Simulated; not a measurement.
## Collinear magnetic orders of Rb2CoF4

Does Rb2CoF4 prefer parallel or opposed moments?

Method: PBE with U = 3.5 eV on Co d; plane-wave spin-polarised DFT, collinear, PAW, self-consistent single point; PAW set soft_1.

### Step 1. The structure

It takes space group I4/mmm (No. 139, tetragonal). Conventional cell: a = 4.204 Å, b = 4.204 Å, c = 13.878 Å, α = 90.00°, β = 90.00°, γ = 90.00°. Nearest to Rb lie 9 F at 2.89 to 2.97 Å. Nearest to Co lie 6 F at 2.04 to 2.10 Å. F has 2 Co at 2.10 Å and 4 Rb at 2.91 Å nearest. F has 1 Co at 2.04 Å and 5 Rb at 2.89 to 2.97 Å nearest. Farther neighbours and most contacts between anions are not listed.

### Step 2. Run 1 (ferro +)

The first start has every moment pointing the same way.

Contents of input.yaml:

```yaml
crystal:
  lattice:
    - [-2.101867, 2.101867, 6.938967]
    - [2.101867, -2.101867, 6.938967]
    - [2.101867, 2.101867, -6.938967]
  atoms:
    - { symbol: Rb, position: [0.645246, 0.645246, 0.0] }
    - { symbol: Rb, position: [0.354754, 0.354754, 0.0] }
    - { symbol: Co, position: [0.0, 0.0, 0.0], spin: 3.0 }
    - { symbol: F, position: [0.0, 0.5, 0.5] }
    - { symbol: F, position: [0.5, 0.0, 0.5] }
    - { symbol: F, position: [0.85329, 0.85329, 0.0] }
    - { symbol: F, position: [0.14671, 0.14671, 0.0] }
magnetization:
  spin_polarized: true
kpoints:
  mp_grid: { grid: [8, 8, 8] }
hamiltonian:
  xc: pbe
  hubbard:
    sites: [{ species: Co, l: d, u_eff: 3.5 }]
    projectors: ortho-atomic
  pseudopotentials: { kind: paw, paw: { folder: soft_1 } }
scf:
  occupations: { method: fermi_dirac, width: 0.05 }
checkpoint:
  write: ground.run
  compress: false
  write_wavefunctions: false
  write_every: 100000
```

Run with:

```sh
$ dft run input.yaml --threads 8 --pin off --max-ram 15360MiB --backend cpu --events-out ev --progress --plain --runs-dir out
```

Numbers of over 12 decimals in the logs are rounded to 6 here.

The program printed:

```text
basis.fft_grid_basis auto: the FFT boxes are laid along the combinations [[1, 0, 1], [0, 1, 1], [0, 0, 1]] of the cell's own vectors, 4.204, 4.204 and 7.549 Å long. The dense box has 30×30×54 points. Along the cell's own vectors, as sized, it would have 54×54×54, 3.24 times as many. Of the 16 symmetry operations that the crystal satisfies within crystal.symmetry.tolerance (time reversal apart; of a slab, those that k [...]
Engine: dft, aarch64-unknown-linux-gnu
Pseudopotentials: kind: paw
Pseudopotential: Rb, paw, valence charge 9, recommended cutoff 420 eV (normal), soft_1/Rb.paw
Pseudopotential: Co, paw, valence charge 17, recommended cutoff 420 eV (normal), soft_1/Co.paw
Pseudopotential: F, paw, valence charge 7, recommended cutoff 420 eV (normal), soft_1/F.paw
Functional definition: PBE
  parameter kappa = 0.804
  parameter beta = 0.066725
  exchange = pbe_x(kappa = kappa, mu = beta*pi^2/3)
  correlation = pbe_c(beta = beta)
Crystal: 7 atoms, lattice volume = 122.621 Å³
Basis set: ecut = 420 eV, 2347 PW (Γ), FFT grids on a1+a3, a2+a3, a3
Bands: 40, of which v1, the nominal top of the filled ones, is band 32 counted from 1 (31 counted from 0)
Symmetry: 16 space group operations
Space group: I4/mmm (ITA 139), of the structure as read, at distance tolerance 5.0e-5 Å
Magnetic group: BNS 139.531 (UNI 1191), of the structure as read, at distance tolerance 5.0e-5 Å
k-points: 59 of 512
Non-local potential: Rb, projectors of the file, l = 0: 3, l = 1: 2, l = 2: 2
Non-local potential: Co, projectors of the file, l = 0: 3, l = 1: 2, l = 2: 3, l = 3: 1
Non-local potential: F, projectors of the file, l = 0: 2, l = 1: 2, l = 2: 1
PAW form: soft (Blöchl's): semilocal exchange-correlation on the pseudo side does not see the compensation charge
PAW one-centre angular grid: Rb, 110 points (default); XC on 64 Gauss nodes
PAW one-centre angular grid: Co, 590 points (default); XC on 64 Gauss nodes
PAW one-centre angular grid: F, 110 points (default); XC on 64 Gauss nodes
Initial density: superposition of atomic densities (chi_scale 0.1, normalization cell, long waves kept (reshape's long-wave potential 0.21 eV rms))
Starting moments: Σ|m| = 3 μB on 1 of 7 sites
Initial wavefunctions: pseudopotential atomic-orbital guess
Functional: x = pbe(κ = 0.804, μ = 0.219515), c = pbe(β = 0.066725)
SCF iter   1: F=—  HF=-14919.803864 eV  |F-HF|=—  |Δ(HF+E_count)|=         —  Δρ=3.08e-1 (↑1.27e-1 ↓3.08e-1)  dr2=1.77e2  dr2_m=1.39e1  M=0.823 μB ∫|m|=0.840 μB  β_m=0.30  ethr=3.10e-3  ⟨swp⟩=7.8  Hψ=20188  notcnv=0  defer=11
preconditioner: auto → Kerker (q_TF=auto, 2.442 Å⁻¹)  [metal: Δε(μ)=0.004 eV  Ē_g=13.208 eV  σ=0.050 eV  W_gap=0.02  n_scr=32 (ndim 8)  ℏωp=23.9 eV  f_vac=0.044  D(μ)=12.61/eV (n_scr^D=156)]
spin=Collinear: Kerker preconditioning applied to the charge; magnetization (m = ρ↑ − ρ↓) channel mixes plain (no charge-response kernel on spin).
SCF iter   2: F=—  HF=-14899.493324 eV  |F-HF|=—  |Δ(HF+E_count)|=    2.03e1  Δρ=7.41e-2 (↑3.34e-2 ↓7.41e-2)  dr2=6.80e0  dr2_m=1.24e0  M=3.004 μB ∫|m|=3.009 μB  β_m=1.00  ethr=3.10e-3  ⟨swp⟩=4.0  Hψ=15239  notcnv=0  defer=271
SCF iter   3: F=—  HF=-14897.740394 eV  |F-HF|=—  |Δ(HF+E_count)|=    1.75e0  Δρ=2.48e-2 (↑2.11e-2 ↓2.48e-2)  dr2=2.57e0  dr2_m=2.43e-2  M=3.000 μB ∫|m|=3.015 μB  β_m=1.00  ethr=3.10e-3  ⟨swp⟩=3.0  Hψ=10315  notcnv=0  defer=268
SCF iter   4: F=—  HF=-14897.920574 eV  |F-HF|=—  |Δ(HF+E_count)|=   1.80e-1  Δρ=1.37e-2 (↑1.37e-2 ↓1.29e-2)  dr2=1.04e0  dr2_m=6.46e-3  M=3.000 μB ∫|m|=3.015 μB  β_m=0.30  ethr=3.10e-3  ⟨swp⟩=3.1  Hψ=10323  notcnv=0  defer=371
Mixer restart at iter 4: flushing history
spin-set hold released at iteration 4 (site moments contracting): the magnetisation degrees of freedom join the quasi-Newton model from the next iteration; the mixer history was flushed
SCF iter   5: F=—  HF=-14898.048383 eV  |F-HF|=—  |Δ(HF+E_count)|=   1.28e-1  Δρ=8.00e-3 (↑7.13e-3 ↓8.00e-3)  dr2=5.97e-1  dr2_m=7.43e-3  M=3.000 μB ∫|m|=3.021 μB  β_m=0.52  ethr=1.66e-3  ⟨swp⟩=2.2  Hψ=6564  notcnv=0  defer=389
SCF iter   6: F=—  HF=-14898.289785 eV  |F-HF|=—  |Δ(HF+E_count)|=   2.41e-1  Δρ=4.56e-3 (↑4.56e-3 ↓4.38e-3)  dr2=3.07e-1  dr2_m=2.46e-3  M=3.000 μB ∫|m|=3.022 μB  β_m=0.66  ethr=9.47e-4  ⟨swp⟩=2.4  Hψ=5934  notcnv=0  defer=385
SCF iter   7: F=—  HF=-14898.254276 eV  |F-HF|=—  |Δ(HF+E_count)|=   3.55e-2  Δρ=2.23e-3 (↑2.23e-3 ↓2.21e-3)  dr2=1.02e-1  dr2_m=2.85e-5  M=3.000 μB ∫|m|=3.022 μB  β_m=0.83  ethr=4.88e-4  ⟨swp⟩=3.1  Hψ=8046  notcnv=0  defer=375
SCF iter   8: F=—  HF=-14898.238314 eV  |F-HF|=—  |Δ(HF+E_count)|=   1.60e-2  Δρ=2.54e-3 (↑1.95e-3 ↓2.54e-3)  dr2=3.60e-2  dr2_m=2.96e-4  M=3.000 μB ∫|m|=3.020 μB  β_m=0.83  ethr=1.61e-4  ⟨swp⟩=3.1  Hψ=7560  notcnv=0  defer=361
SCF iter   9: F=—  HF=-14898.229707 eV  |F-HF|=—  |Δ(HF+E_count)|=   8.61e-3  Δρ=1.05e-3 (↑1.05e-3 ↓1.05e-3)  dr2=1.26e-2  dr2_m=2.64e-5  M=3.000 μB ∫|m|=3.020 μB  β_m=0.85  ethr=5.72e-5  ⟨swp⟩=2.4  Hψ=8459  notcnv=0  defer=350
[...]
SCF 1 converged in 17 iterations: F = -14898.225991 eV  dr2 = 3.85e-8
  greatest PAW one-centre occupation: 1.003 electrons in one spin orbital (limit 2), on the Co atom at site 2 (counted from 0), in its partial waves of l = 1
Symmetry: 4 space group operations
k-points: 150 of 512
Initial density: read from a saved state, or passed on in memory by an earlier SCF of this step, an earlier step, the calling program or the single point that the run made first
Starting moments: Σ|m| = 3 μB on 1 of 7 sites; this step starts from the density that it was given
[...]
preconditioner: auto → Resta (q_TF=auto, 2.442 Å⁻¹)  ε∞=3.5  [insulator: Δε(μ)=2.751 eV  Ē_g=15.680 eV  σ=0.050 eV  W_gap=1.00  n_scr=32 (ndim 8)  ℏωp=24.9 eV  f_vac=0.129  D(μ)=0.00/eV (n_scr^D=0)  ε∞_Penn≈3.5]
spin=Collinear: Resta preconditioning applied to the charge; magnetization (m = ρ↑ − ρ↓) channel mixes plain (no charge-response kernel on spin).
[...]
SCF 2 converged in 8 iterations: F = -14899.099790 eV  dr2 = 4.56e-9
[...]
eigensolver tolerance schedule: the retry pair's looser diagonalisation over-reported the residual by 38439.19 of it (diagonalisation noise at an unbounded share of the residual, at the tolerance the schedule requests for it); recorded, not acted on — ethr = c·dr2/N_el stays at c = 1.0e-1
preconditioner: auto → Resta (q_TF=auto, 2.442 Å⁻¹)  ε∞=3.5  [insulator: Δε(μ)=3.422 eV  Ē_g=15.712 eV  σ=0.050 eV  W_gap=1.00  n_scr=32 (ndim 8)  ℏωp=24.9 eV  f_vac=0.128  D(μ)=0.00/eV (n_scr^D=0)  ε∞_Penn≈3.5]
spin=Collinear: Resta preconditioning applied to the charge; magnetization (m = ρ↑ − ρ↓) channel mixes plain (no charge-response kernel on spin).
SCF iter   2: F=—  HF=-14899.099790 eV  |F-HF|=—  |Δ(HF+E_count)|=   1.24e-6  Δρ=1.02e-6 (↑5.69e-7 ↓1.02e-6)  dr2=2.04e-9  dr2_m=2.08e-10  M=3.000 μB ∫|m|=3.024 μB  β_m=0.43  ethr=5.84e-12  ⟨swp⟩=7.9  Hψ=53239  notcnv=0
SCF iter   3: F=-14899.099790 eV  HF=-14899.099790 eV  |F-HF|=2.46e-10  |Δ(HF+E_count)|=  5.00e-10  Δρ=4.47e-7 (↑4.47e-7 ↓3.74e-7)  dr2=4.59e-10  dr2_m=7.91e-11  M=3.000 μB ∫|m|=3.024 μB  ethr=3.24e-12  ⟨swp⟩=1.0  Hψ=32600  notcnv=0
SCF 3 converged in 3 iterations: F = -14899.099790 eV  dr2 = 4.59e-10
Initial wavefunctions: those read from a saved state, or passed on in memory by an earlier step or the calling program
iter 1 solved again at ethr=1.00e-12 eV; its pass at ethr=1.59e-6 eV (dr2=4.58e-10 eV) is discarded
SCF iter   1: F=—  HF=-14899.099790 eV  |F-HF|=—  |Δ(HF+E_count)|=         —  Δρ=4.47e-7 (↑4.47e-7 ↓3.74e-7)  dr2=4.58e-10  dr2_m=7.93e-11  M=3.000 μB ∫|m|=3.024 μB  ethr=1.00e-12  ⟨swp⟩=1.0  Hψ=56793  notcnv=0
spin=Collinear: Resta preconditioning applied to the charge; magnetization (m = ρ↑ − ρ↓) channel mixes plain (no charge-response kernel on spin).
SCF iter   2: F=—  HF=-14899.099790 eV  |F-HF|=—  |Δ(HF+E_count)|=   9.08e-8  Δρ=1.42e-5 (↑1.04e-5 ↓1.42e-5)  dr2=5.49e-7  dr2_m=2.47e-8  M=3.000 μB ∫|m|=3.024 μB  ethr=1.59e-6  ⟨swp⟩=1.0  Hψ=37179  notcnv=0
SCF iter   3: F=-14899.099790 eV  HF=-14899.099790 eV  |F-HF|=1.92e-9  |Δ(HF+E_count)|=   8.97e-8  Δρ=9.92e-7 (↑5.57e-7 ↓9.92e-7)  dr2=2.21e-9  dr2_m=1.40e-10  M=3.000 μB ∫|m|=3.024 μB  ethr=1.59e-10  ⟨swp⟩=1.0  Hψ=25203  notcnv=0
an SCF along what the orbitals of the run's state read of its open shells (or to have them read: on a GPU, or by another smearing), with 12 of the crystal's symmetry operations given up (150 k-points in place of 59), reached no lower state that the run goes on to. This is no proof of a minimum
Symmetry: 2 space group operations
k-points: 260 of 512
iter 1 solved again at ethr=1.12e-12 eV; its pass at ethr=1.59e-6 eV (dr2=7.04e-10 eV) is discarded
SCF iter   1: F=—  HF=-14899.099790 eV  |F-HF|=—  |Δ(HF+E_count)|=         —  Δρ=7.83e-7 (↑6.21e-7 ↓7.83e-7)  dr2=7.12e-10  dr2_m=1.54e-10  M=3.000 μB ∫|m|=3.024 μB  ethr=1.12e-12  ⟨swp⟩=1.0  Hψ=111942  notcnv=0
spin=Collinear: Resta preconditioning applied to the charge; magnetization (m = ρ↑ − ρ↓) channel mixes plain (no charge-response kernel on spin).
SCF iter   2: F=—  HF=-14899.099789 eV  |F-HF|=—  |Δ(HF+E_count)|=   1.28e-6  Δρ=2.51e-5 (↑1.07e-5 ↓2.51e-5)  dr2=6.03e-7  dr2_m=1.14e-7  M=3.000 μB ∫|m|=3.024 μB  ethr=1.59e-6  ⟨swp⟩=1.0  Hψ=64456  notcnv=0
SCF iter   3: F=-14899.099790 eV  HF=-14899.099790 eV  |F-HF|=2.76e-9  |Δ(HF+E_count)|=   1.25e-6  Δρ=1.44e-6 (↑1.37e-6 ↓1.44e-6)  dr2=3.94e-9  dr2_m=4.01e-10  M=3.000 μB ∫|m|=3.024 μB  ethr=1.59e-10  ⟨swp⟩=2.0  Hψ=56890  notcnv=0
an SCF along what the orbitals of the run's state read of its open shells (or to have them read: on a GPU, or by another smearing), with 14 of the crystal's symmetry operations given up (260 k-points in place of 59), reached no lower state that the run goes on to. This is no proof of a minimum
SCF converged after 3 iterations
Stability not told: the SCF's own minimisation came to no verdict on its close; the lowest value that the minimisation read is 3.0e-2 (residual 4.7e-4): no lower mode is shown, and none is ruled out
Magnetization: 3.0000 μB (33.0000 up, 30.0000 down)
Absolute magnetization: 3.0203 μB (∫|ρ↑−ρ↓|, with the PAW one-centre terms)
Spin contamination: 0.0027 ħ² per cell (⟨S²⟩ above its minimum at these occupations)
Per-site moments (μB) at R_I (Å): [(0.000367138, 1.190979), (0.000367138, 1.190979), (2.610700, 0.839863), (0.051346, 0.8670201375), (0.051346, 0.8670201375), (0.034688, 0.839863), (0.034688, 0.839863)]
Free energy (F): -14899.099790 eV
Harris-Foulkes:  -14899.099790 eV  (|F-HF|=2.46e-10)
Internal energy: -14899.099790 eV  (E = F + TS)
E sigma→0 (E₀):  -14899.099790 eV
Fermi energy:    6.025590 eV
--- Per-component energies (eV) ---
  E_band       = -709.445274
  E_kinetic    = 1439.370719
  E_local      = -8873.702418  (includes V_loc(G=0)·N_el)
  E_nonlocal   = 1165.064935
  E_hartree    = 3636.911762
  E_xc         = -647.334146
  E_vxc        = -770.458351  (∫ρ·V_xc dr)
  E_hubbard    = 0.378613  (on-site DFT+U / exact-exchange correction)
  E_vhub       = -11.856659  (the Hubbard potential's part of the band-sum identity)
  E_paw        = -7640.149119  (= ΣΔE_a)
  E_vpaw       = -931.691386  (= ΣTr[D̂ρ^β])
  E_aug_tail   = 0.002747  (compensation charges beyond the density's cutoff)
  E_ewald      = -3979.642883
  E_smearing   = -0.000000  (= −TS)
  E_closure    = -0.000000  (closes the sum)
  Σ components = -14899.099790   (vs F -14899.099790, Δ=0.00e0)
--- Band table (eV; the first three rows and the last of 300) ---
  k-point 0 ↑: bands = [... 28 lower, 2.3427, 2.3713, 2.6502, 2.9146, 2.9302, 8.4413, 11.4439, 11.7662, ... 4 higher]
  k-point 1 ↑: bands = [... 28 lower, 2.2748, 2.4910, 2.6673, 2.8825, 3.2144, 8.9495, 11.5661, 11.8406, ... 4 higher]
  k-point 2 ↑: bands = [... 28 lower, 2.4468, 2.7811, 2.8735, 3.2005, 3.6292, 10.1473, 11.6984, 11.7519, ... 4 higher]
  k-point 149 ↓: bands = [... 28 lower, 3.4951, 3.9076, 7.7459, 8.2428, 8.3063, 9.7706, 10.2549, 11.0716, ... 4 higher]
Occupation matrices written to <dir>
```

The job ended after 2.6 min (8 threads of Arm Neoverse V2, shared host; peak memory 5.5 GiB).

Site moment by atom:

| atom | site moment (μB) |
| --- | --- |
| Rb1 | 0.00 |
| Rb2 | 0.00 |
| Co3 | 2.61 |
| F4 | 0.05 |
| F5 | 0.05 |
| F6 | 0.03 |
| F7 | 0.03 |

The run ends ferromagnetic, with moments up to 2.61 μB.

### Step 3. Start 2: antiferro q=(0,0,1/2) +−

Wavevectors q are in fractions of the reciprocal vectors of the first cell as typed.

Now an order with opposed moments, at the same cutoff and smearing.

To compare like with like, the orbital state of the lowest run so far is carried over.

The cell is doubled to 14 atoms to hold this order.

Contents of input.yaml:

```yaml
crystal:
  lattice:
    - [-2.101867, 2.101867, 6.938967]
    - [2.101867, -2.101867, 6.938967]
    - [4.203734, 4.203734, -13.877934]
  atoms:
    - { symbol: Rb, position: [0.645246, 0.645246, 0.0] }
    - { symbol: Rb, position: [0.645246, 0.645246, 0.5] }
    - { symbol: Rb, position: [0.354754, 0.354754, 0.0] }
    - { symbol: Rb, position: [0.354754, 0.354754, 0.5] }
    - { symbol: Co, position: [0.0, 0.0, 0.0], spin: 3.0 }
    - { symbol: Co, position: [0.0, 0.0, 0.5], spin: -3.0 }
    - { symbol: F, position: [0.0, 0.5, 0.25] }
    - { symbol: F, position: [0.0, 0.5, 0.75] }
    - { symbol: F, position: [0.5, 0.0, 0.25] }
    - { symbol: F, position: [0.5, 0.0, 0.75] }
    - { symbol: F, position: [0.85329, 0.85329, 0.0] }
    - { symbol: F, position: [0.85329, 0.85329, 0.5] }
    - { symbol: F, position: [0.14671, 0.14671, 0.0] }
    - { symbol: F, position: [0.14671, 0.14671, 0.5] }
magnetization:
  spin_polarized: true
kpoints:
  mp_grid: { grid: [8, 8, 4] }
hamiltonian:
  xc: pbe
  hubbard:
    occupation_matrices:
      a2_more:
        matrix:
          - [0.9966, 0.0, 0.0, 0.0, 0.0]
          - [0.0, 0.998, 0.0, 0.0, 0.0]
          - [0.0, 0.0, 0.998, 0.0, 0.0]
          - [0.0, 0.0, 0.0, 0.9971, 0.0]
          - [0.0, 0.0, 0.0, 0.0, 0.998]
      a2_less:
        matrix:
          - [0.1505, 0.0617, -0.0617, 0.0, 0.1734]
          - [0.0617, 0.5944, 0.3667, 0.1266, 0.263]
          - [-0.0617, 0.3667, 0.5944, 0.1266, -0.263]
          - [0.0, 0.1266, 0.1266, 0.1149, 0.0]
          - [0.1734, 0.263, -0.263, 0.0, 0.7623]
    sites:
      - { site: 4, l: d, u_eff: 3.5, starting_ns: [{ spin: up, occupation_matrix: a2_more }, { spin: down, occupation_matrix: a2_less }] }
      - { site: 5, l: d, u_eff: 3.5, starting_ns: [{ spin: up, occupation_matrix: a2_less }, { spin: down, occupation_matrix: a2_more }] }
    projectors: ortho-atomic
  pseudopotentials: { kind: paw, paw: { folder: soft_1 } }
scf:
  occupations: { method: fermi_dirac, width: 0.05 }
  lower_state_search: "off"
checkpoint:
  write: ground.run
  compress: false
  write_wavefunctions: false
  write_every: 100000
```

The program printed:

```text
Warning: crystal.symmetry: narrowed to the stabiliser of the occupation matrices — unitary ops 8 → 4, anti-unitary 8 → 4; lowered by the specified shells (site 4, l: d), (site 5, l: d); largest admitted image defect 8.9e-16, smallest excluded 5.3e-1 — at a splitting's scale: the group the occupation matrices' own texture admits
[...]
Crystal: 14 atoms, lattice volume = 245.242 Å³
Basis set: ecut = 420 eV, 4761 PW (Γ), FFT grids on a1+a2+a3, a2, −a1+a2
Bands: 80, of which v1, the nominal top of the filled ones, is band 63 counted from 1 (62 counted from 0)
Symmetry: 4 space group operations
k-points: 86 of 256
[...]
Starting moments: Σ|m| = 6 μB on 2 of 14 sites
[...]
SCF iter   1: F=—  HF=-29837.099990 eV  |F-HF|=—  |Δ(HF+E_count)|=         —  Δρ=2.30e-1 (↑2.30e-1 ↓2.30e-1)  dr2=3.36e2  dr2_m=2.59e1  M=0.000 μB ∫|m|=1.039 μB  β_m=0.30  ethr=3.10e-3  ⟨swp⟩=6.0  Hψ=25980  notcnv=0  defer=412
[...]
SCF iter  20: F=-29798.267409 eV  HF=-29798.267409 eV  |F-HF|=9.73e-9  |Δ(HF+E_count)|=   1.79e-6  Δρ=1.68e-6 (↑1.68e-6 ↓1.68e-6)  dr2=6.07e-9  dr2_m=2.51e-9  M=0.000 μB ∫|m|=5.860 μB  ethr=1.72e-11  ⟨swp⟩=4.1  Hψ=23378  notcnv=0
SCF 1 converged in 20 iterations: F = -29798.267409 eV  dr2 = 6.07e-9
[...]
SCF converged after 20 iterations
Magnetization: 0.0000 μB (63.0000 up, 63.0000 down)
Absolute magnetization: 5.8536 μB (∫|ρ↑−ρ↓|, with the PAW one-centre terms)
[...]
Per-site moments (μB) at R_I (Å): [(0.000508912, 1.190979), (-0.000508912, 1.190979), (0.000508912, 1.190979), (-0.000508912, 1.190979), (2.591192, 0.839863), (-2.591192, 0.839863), (-1.8494806381191812e-17, 0.8670201375), (2.9064031681795915e-17, 0.867020), (-1.9826915561658747e-18, 0.8670201375), (4.183160046345741e-18, 0.867020), (0.032290, 0.839863), (-0.032290, 0.839863), (0.032290, 0.839863), (-0.032290, 0.839863)]
Free energy (F): -29798.267409 eV
[...]
Internal energy: -29798.267409 eV  (E = F + TS)
E sigma→0 (E₀):  -29798.267409 eV
Fermi energy:    6.034860 eV
[...]
--- Specified on-site occupations, and those of the state reported ---
  electrons in the specified blocks: 14.4084 specified, 14.4367 found
  site 4 (l=d) ↓: largest change of an orbital's occupation 0.0211; electrons 2.2165 specified, 2.2301 found; spectral distance 0.0107
  site 5 (l=d) ↑: largest change of an orbital's occupation 0.0211; electrons 2.2165 specified, 2.2301 found; spectral distance 0.0107
[...]
Occupation matrices written to <dir>
```

Run time: 22 s. Hardware: 8 threads; peak memory 2.9 GiB.

Site moment by atom:

| atom | site moment (μB) |
| --- | --- |
| Rb1 | 0.00 |
| Rb2 | 0.00 |
| Rb3 | 0.00 |
| Rb4 | 0.00 |
| Co5 | 2.59 |
| Co6 | -2.59 |
| F7 | 0.00 |
| F8 | 0.00 |
| F9 | 0.00 |
| F10 | 0.00 |
| F11 | 0.03 |
| F12 | -0.03 |
| F13 | 0.03 |
| F14 | -0.03 |

The run ends antiferromagnetic, with moments up to 2.59 μB, 4.84 meV an atom below the first run in free energy.

[end of part 1 of 2]

[Logs and program files are shortened in this print: banners, set-up blocks, solver, clock and traceback lines can be left out without a mark of their own.]

[Logs are printed without paths, hosts, clocks, repeated set-up lines and the standing remarks that a program may print on its own settings, such as how far it seeks lower states.]

[Hosts, paths, dates, database ids (printed as entryN), source tags and the programs' standing remarks are cut or masked in the printed files.]

[Where a cell is said to come from a database of computed structures, the database is the Materials Project.]
